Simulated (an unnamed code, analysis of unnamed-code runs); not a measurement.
**How often does S try the jump in MgSc2S4 (Fd-3m)?**

Aim: the prefactor of a hop in MgSc2S4 (Fd-3m) (V_S hop (3.5 Å), charge 0) from the modes of the moving atom at the start and at the top of a path found beforehand. Model: a cell of 56 host atoms with 1 S taken out.

Main program and level: unnamed code; plane-wave PAW DFT, PBEsol; finite-difference force constants of the moving atom alone.

### Step 1. Set-up

The cell holds 55 atoms: 8 Mg, 16 Sc and 31 S. Its edges and angles: a = 10.581 Å, b = 10.581 Å, c = 10.581 Å, α = 90.0°, β = 90.0°, γ = 90.0°. It derives from MgSc2S4 (space group Fd-3m). Nearest the centre at fractional (0.500, 0.500, 0.617): S54 at 1.67 Å, Sc12 at 1.93 Å, Sc13 at 1.93 Å, S40 at 2.98 Å, S39 at 2.98 Å, Sc23 at 3.12 Å, Sc18 at 3.24 Å, S28 at 3.32 Å.

The cell's shortest repeat is 10.6 Å.

### Step 2. Vibrations of the moving atom at the start point

Harmonic transition-state theory takes the prefactor from the modes at the minimum and at the top. Only the moving atom is displaced, by 0.02 Å, which takes six displaced runs and a reference; the host's atoms are held.

q0.start.modes/input.yaml reads:

```yaml
crystal:
  lattice:
    - [10.5807131, 0.0, 0.0]
    - [0.0, 10.5807131, 0.0]
    - [0.0, 0.0, 10.5807131]
  atoms:
    - { symbol: Mg, position: [-0.00020766, 0.00045704, 0.00023762] }
    - { symbol: Mg, position: [0.00133387, 0.4999, 0.49940941] }
    - { symbol: Mg, position: [0.50055471, -0.00086954, 0.4996776] }
    - { symbol: Mg, position: [0.50054314, 0.50010879, -0.00120048] }
    - { symbol: Mg, position: [0.24976374, 0.25220386, 0.25180646] }
    - { symbol: Mg, position: [0.28447314, 0.71577597, 0.71569738] }
    - { symbol: Mg, position: [0.74799713, 0.25234187, 0.74967412] }
    - { symbol: Mg, position: [0.74806179, 0.75014338, 0.2520331] }
    - { symbol: Sc, position: [0.12492699, 0.12054709, 0.62701778] }
    - { symbol: Sc, position: [0.12479366, 0.62735052, 0.12015795] }
    - { symbol: Sc, position: [0.62358527, 0.12687059, 0.1264789] }
    - { symbol: Sc, position: [0.62831028, 0.62943889, 0.6289915] }
    - { symbol: Sc, position: [0.37099697, 0.37109764, 0.62819638] }
    - { symbol: Sc, position: [0.3740768, 0.87551976, 0.12031197] }
    - { symbol: Sc, position: [0.87407146, 0.37661418, 0.12598645] }
    - { symbol: Sc, position: [0.87995529, 0.87504857, 0.62638944] }
    - { symbol: Sc, position: [0.37411057, 0.12075282, 0.87508734] }
    - { symbol: Sc, position: [0.37110802, 0.62825666, 0.37072317] }
    - { symbol: Sc, position: [0.87409433, 0.12627208, 0.37639637] }
    - { symbol: Sc, position: [0.87986192, 0.62660457, 0.87478111] }
    - { symbol: Sc, position: [0.12398253, 0.37729762, 0.8764012] }
    - { symbol: Sc, position: [0.12400949, 0.87679119, 0.37708754] }
    - { symbol: Sc, position: [0.6225451, 0.37873982, 0.3785808] }
    - { symbol: Sc, position: [0.62339466, 0.87708151, 0.87664743] }
    - { symbol: S, position: [0.38155758, 0.11786296, 0.11753468] }
    - { symbol: S, position: [0.88325832, 0.11693454, 0.61892225] }
    - { symbol: S, position: [0.88323136, 0.61929616, 0.11661287] }
    - { symbol: S, position: [0.36579004, 0.36732122, 0.86783749] }
    - { symbol: S, position: [0.36590194, 0.8679545, 0.36703869] }
    - { symbol: S, position: [0.86432484, 0.36888602, 0.3685639] }
    - { symbol: S, position: [0.86608292, 0.86784934, 0.86760927] }
    - { symbol: S, position: [0.36857759, 0.13347647, 0.63370375] }
    - { symbol: S, position: [0.36837733, 0.63400459, 0.13310881] }
    - { symbol: S, position: [0.86603193, 0.1346569, 0.13431624] }
    - { symbol: S, position: [0.86640544, 0.6320554, 0.63180469] }
    - { symbol: S, position: [0.11624954, 0.11862857, 0.3846827] }
    - { symbol: S, position: [0.12244144, 0.61886797, 0.87767593] }
    - { symbol: S, position: [0.61614896, 0.11885409, 0.88429004] }
    - { symbol: S, position: [0.61140627, 0.62120246, 0.38864754] }
    - { symbol: S, position: [0.37957396, 0.38853369, 0.38832154] }
    - { symbol: S, position: [0.38130768, 0.87865469, 0.87833812] }
    - { symbol: S, position: [0.88176828, 0.38457484, 0.88399546] }
    - { symbol: S, position: [0.88193378, 0.8843283, 0.38425907] }
    - { symbol: S, position: [0.13237133, 0.36636421, 0.63371406] }
    - { symbol: S, position: [0.13269417, 0.8683667, 0.1341092] }
    - { symbol: S, position: [0.63153094, 0.36937629, 0.13623478] }
    - { symbol: S, position: [0.63387458, 0.86823405, 0.63439007] }
    - { symbol: S, position: [0.13254681, 0.13431593, 0.86809049] }
    - { symbol: S, position: [0.13251505, 0.63406532, 0.36600452] }
    - { symbol: S, position: [0.6315976, 0.13653236, 0.36899615] }
    - { symbol: S, position: [0.63378652, 0.63476911, 0.86779823] }
    - { symbol: S, position: [0.1160901, 0.38481868, 0.11826332] }
    - { symbol: S, position: [0.12254271, 0.87803975, 0.6187842] }
    - { symbol: S, position: [0.61131971, 0.38898535, 0.62088279] }
    - { symbol: S, position: [0.61622563, 0.88468052, 0.11849291] }
  symmetry: { detect: false }
basis:
  ecutwfc: 420
  xc_grid: 2
hamiltonian:
  xc: pbesol
kpoints:
  mp_grid: { grid: [1, 1, 1], shift: [0.25, 0.25, 0.25] }
scf:
  occupations: { method: fixed }
  max_iter: 150
phonons:
  supercell: [1, 1, 1]
  displaced_sites: [53]
  amplitude: 0.02
```

Command:

```
dft run input.yaml --threads 32 --pin off --max-ram 84787MiB --backend cuda --events-out ev --progress --plain --runs-dir out --max-vram 78GiB
```

Numbers of over 12 decimals in the logs are rounded to 6 here.

Output:

```text
Engine: dft, aarch64-unknown-linux-gnu
[...]
Pseudopotential: Mg, paw, valence charge 10, recommended cutoff 420 eV (normal), Mg.paw
Pseudopotential: Sc, paw, valence charge 11, recommended cutoff 420 eV (normal), Sc.paw
Pseudopotential: S, paw, valence charge 6, recommended cutoff 420 eV (normal), S.paw
Functional definition: PBEsol
[...]
Crystal: 55 atoms, lattice volume = 1184.527 Å³
Basis set: ecut = 420 eV, 23031 PW (Γ), exchange–correlation on 144×144×144 points (8 copies of the dense FFT grid, shifted against one another)
Bands: 276, of which v1, the nominal top of the filled ones, is band 221 counted from 1 (220 counted from 0)
[...]
k-points: 1
[...]
Functional: x = pbesol(κ = 0.804, μ = 0.123457), c = pbesol(β = 0.046)
SCF iter   1: F=—  HF=-76608.292775 eV  |F-HF|=—  |Δ(HF+E_count)|=         —  Δρ=4.91e-3  dr2=6.30e-1  ethr=1.77e-3  ⟨swp⟩=5.0  Hψ=928  notcnv=0  defer=52
[...]
SCF iter   2: F=—  HF=-76608.156885 eV  |F-HF|=—  |Δ(HF+E_count)|=   1.36e-1  Δρ=2.23e-3  dr2=1.06e-1  ethr=1.43e-4  ⟨swp⟩=3.0  Hψ=444  notcnv=0  defer=53
[...]
SCF 1 converged in 12 iterations: F = -76608.131674 eV  dr2 = 1.07e-10
[...]
SCF iter   9: F=-76608.130190 eV  HF=-76608.130190 eV  |F-HF|=1.46e-11  |Δ(HF+E_count)|=  1.75e-10  Δρ=5.35e-8  dr2=6.68e-11  ethr=1.00e-12  ⟨swp⟩=4.0  Hψ=894  notcnv=0
SCF 2 converged in 9 iterations: F = -76608.130190 eV  dr2 = 6.68e-11
[...]
SCF iter   6: F=-76608.130295 eV  HF=-76608.130295 eV  |F-HF|=4.37e-11  |Δ(HF+E_count)|=  2.91e-11  Δρ=4.89e-8  dr2=6.04e-11  ethr=1.00e-12  ⟨swp⟩=4.0  Hψ=895  notcnv=0
[...]
SCF 7 converged in 6 iterations: F = -76608.130276 eV  dr2 = 4.82e-11
SCF converged after 12 iterations
[...]
--- Band table (eV) ---
[...]
--- Phonons: 6 displaced members + reference (amplitude 0.02 Å, Σ member SCF iterations 45) ---
  symmetry images taken by strict's conditions (phonons.symmetry_images: auto; settled by no image being taken that strict refuses)
  force constants formed among 1 of 55 sites (S 53); the other 54 at rest. The modes move the named sites alone.
  the frequencies, the zero-point energy and the sums are of the block with the acoustic sum rule laid on its rows. Row sums over every site: 6.8e-5 eV/Å² at the most
  transpose residual: 1.3e-4 eV/Å²
  largest component of a force at the reference: 4.8e-3 eV/Å on a named site, 1.6e-2 eV/Å on a site at rest
  frequencies among the named sites at Γ of the cell (cm⁻¹): 213.63 231.71 287.71
  unstable modes among the named sites: 0
  frequencies as built, with no sum rule (cm⁻¹): 213.63 231.71 287.71
  zero-point energy: 0.045444 eV/cell   skipped modes (ω ≤ 0): 0
  not written: the harmonic force-constant file, the file of eigenvectors (these modes' are written with the force constants), the density of states and the dispersion, which are of every site
[...]
```

Run time: 3.9 s. Hardware: 1 × NVIDIA GB200 with 32 threads of Arm Neoverse V2, shared host; peak memory 1.7 GiB.

Read from the output:

```
free energy                : -76608.1317 eV
frequencies of moving atom : 213.6, 231.7, 287.7 cm⁻¹ (negative: imaginary)
```

The three modes are 214, 232 and 288 cm⁻¹: all real, a minimum for this atom with the others held.

### Step 3. Vibrations of the moving atom at the top of the path

The same at the top, where the mode along the path should be imaginary.

q0.top.modes/input.yaml reads:

```yaml
crystal:
  lattice:
    - [10.5807131, 0.0, 0.0]
    - [0.0, 10.5807131, 0.0]
    - [0.0, 0.0, 10.5807131]
  atoms:
    - { symbol: Mg, position: [0.00056802, 0.00140946, 0.03731613] }
    - { symbol: Mg, position: [-0.00042671, 0.50056771, 0.49015208] }
[... 1 atom line left out ...]
    - { symbol: Mg, position: [0.49984746, 0.50069082, -0.02086117] }
[... 7 atom lines left out ...]
    - { symbol: Sc, position: [0.65879176, 0.65963866, 0.61412654] }
    - { symbol: Sc, position: [0.34110235, 0.34194897, 0.61341772] }
[... 4 atom lines left out ...]
    - { symbol: Sc, position: [0.38754702, 0.61232985, 0.37492561] }
[... 4 atom lines left out ...]
    - { symbol: Sc, position: [0.61149109, 0.38838599, 0.37493242] }
[... 4 atom lines left out ...]
    - { symbol: S, position: [0.35934817, 0.36019418, 0.85545114] }
[... 3 atom lines left out ...]
    - { symbol: S, position: [0.35885414, 0.1135398, 0.63373024] }
[... 6 atom lines left out ...]
    - { symbol: S, position: [0.63028562, 0.63112479, 0.3710525] }
    - { symbol: S, position: [0.36833499, 0.36918276, 0.37242849] }
[... 3 atom lines left out ...]
    - { symbol: S, position: [0.11269115, 0.35969714, 0.63372997] }
[... 6 atom lines left out ...]
    - { symbol: S, position: [0.64041898, 0.64126507, 0.85541491] }
[... 2 atom lines left out ...]
    - { symbol: S, position: [0.49975572, 0.50059311, 0.58631639] }
    - { symbol: S, position: [0.6238691, 0.89309689, 0.11447025] }
  symmetry: { detect: false }
basis:
  ecutwfc: 420
  xc_grid: 2
hamiltonian:
  xc: pbesol
kpoints:
  mp_grid: { grid: [1, 1, 1], shift: [0.25, 0.25, 0.25] }
scf:
  occupations: { method: fixed }
  max_iter: 150
phonons:
  supercell: [1, 1, 1]
  displaced_sites: [53]
  amplitude: 0.02
```

Output:

```text
[...]
Crystal: 55 atoms, lattice volume = 1184.527 Å³
Basis set: ecut = 420 eV, 23031 PW (Γ), exchange–correlation on 144×144×144 points (8 copies of the dense FFT grid, shifted against one another)
Bands: 276, of which v1, the nominal top of the filled ones, is band 221 counted from 1 (220 counted from 0)
[...]
k-points: 1
[...]
SCF iter   2: F=—  HF=-76606.527844 eV  |F-HF|=—  |Δ(HF+E_count)|=   2.15e-1  Δρ=2.98e-3  dr2=1.35e-1  ethr=2.63e-4  ⟨swp⟩=2.0  Hψ=403  notcnv=0  defer=53
[...]
SCF iter  16: F=-76606.507972 eV  HF=-76606.507972 eV  |F-HF|=1.75e-10  |Δ(HF+E_count)|=  4.07e-10  Δρ=1.10e-7  dr2=3.26e-10  ethr=1.00e-12  ⟨swp⟩=4.0  Hψ=672  notcnv=0
SCF 1 converged in 16 iterations: F = -76606.507972 eV  dr2 = 3.26e-10
[...]
WARN: the harmonic batch is taken at displacements of 0.0025 Å and a dr2 threshold of 6.3e-11 eV from here on, in place of the typed 0.02 Å and 1.0e-9 eV, a step that its levels, its solves or its con [...]
[...]
SCF 9 converged in 19 iterations: F = -76606.507972 eV  dr2 = 4.94e-12
[...]
SCF 10 converged in 11 iterations: F = -76606.507965 eV  dr2 = 9.50e-12
[...]
SCF 15 converged in 11 iterations: F = -76606.507967 eV  dr2 = 4.70e-12
[...]
SCF converged after 19 iterations
[...]
--- Band table (eV) ---
[...]
transpose residual: 1.2e-4 eV/Å²
[...]
frequencies among the named sites at Γ of the cell (cm⁻¹): -22.03 182.51 407.43
  unstable modes among the named sites: 1
  frequencies as built, with no sum rule (cm⁻¹): -22.33 182.48 407.43
  zero-point energy: 0.036572 eV/cell   skipped modes (ω ≤ 0): 1, of them read as no rigid motion or as one in doubt: 1 (1.000e0 modes/cell left out, lowest -22.03 cm⁻¹)
[...]
```

Run time: 5.9 s. Hardware: 1 × NVIDIA GB200 with 32 threads; peak memory 1.8 GiB.

This step gave:

* free energy: -76606.5080 eV
* frequencies of moving atom: -22.03, 182.5, 407.4 cm⁻¹ (negative: imaginary)

The three modes are 22i, 183 and 407 cm⁻¹: one imaginary, a saddle of first order for this atom with the others held.

### Step 4. Attempt frequency and hop rate

Analysis of the runs above: harmonic transition-state theory from the moving atom's modes alone (Vineyard), PBEsol.

It gives:

| Item | Value |
| --- | --- |
| attempt frequency | 5.742 THz |

Hop rate against temperature:

```tsv
temperature (K)	hop rate (1/s)
200	7.0e-29
300	3.0e-15
400	2.0e-8
600	0.132
800	339
1000	37666
```

### Step 5. What came out

```json
{"attempt frequency (attempt frequency and hop rate)": "5.74 THz"}
```

What this shows: The attempt frequency, the product of the three frequencies at the start over that of the two real ones at the top (Vineyard), is 5.7 THz. With the barrier of 1.62 eV it gives 1.3e-01 hops a second at 600 K along this one path; equivalent neighbouring sites multiply that. The host's atoms were held, though they move along the path too, so the prefactor is rough. What this leaves open: one k-point off the zone centre stands for the whole zone.

[Logs are printed without paths, hosts, clocks, repeated set-up lines and the standing remarks that a program may print on its own settings, such as how far it seeks lower states.]

[Hosts, paths, dates, database ids (printed as entryN), source tags and the programs' standing remarks are cut or masked in the printed files.]
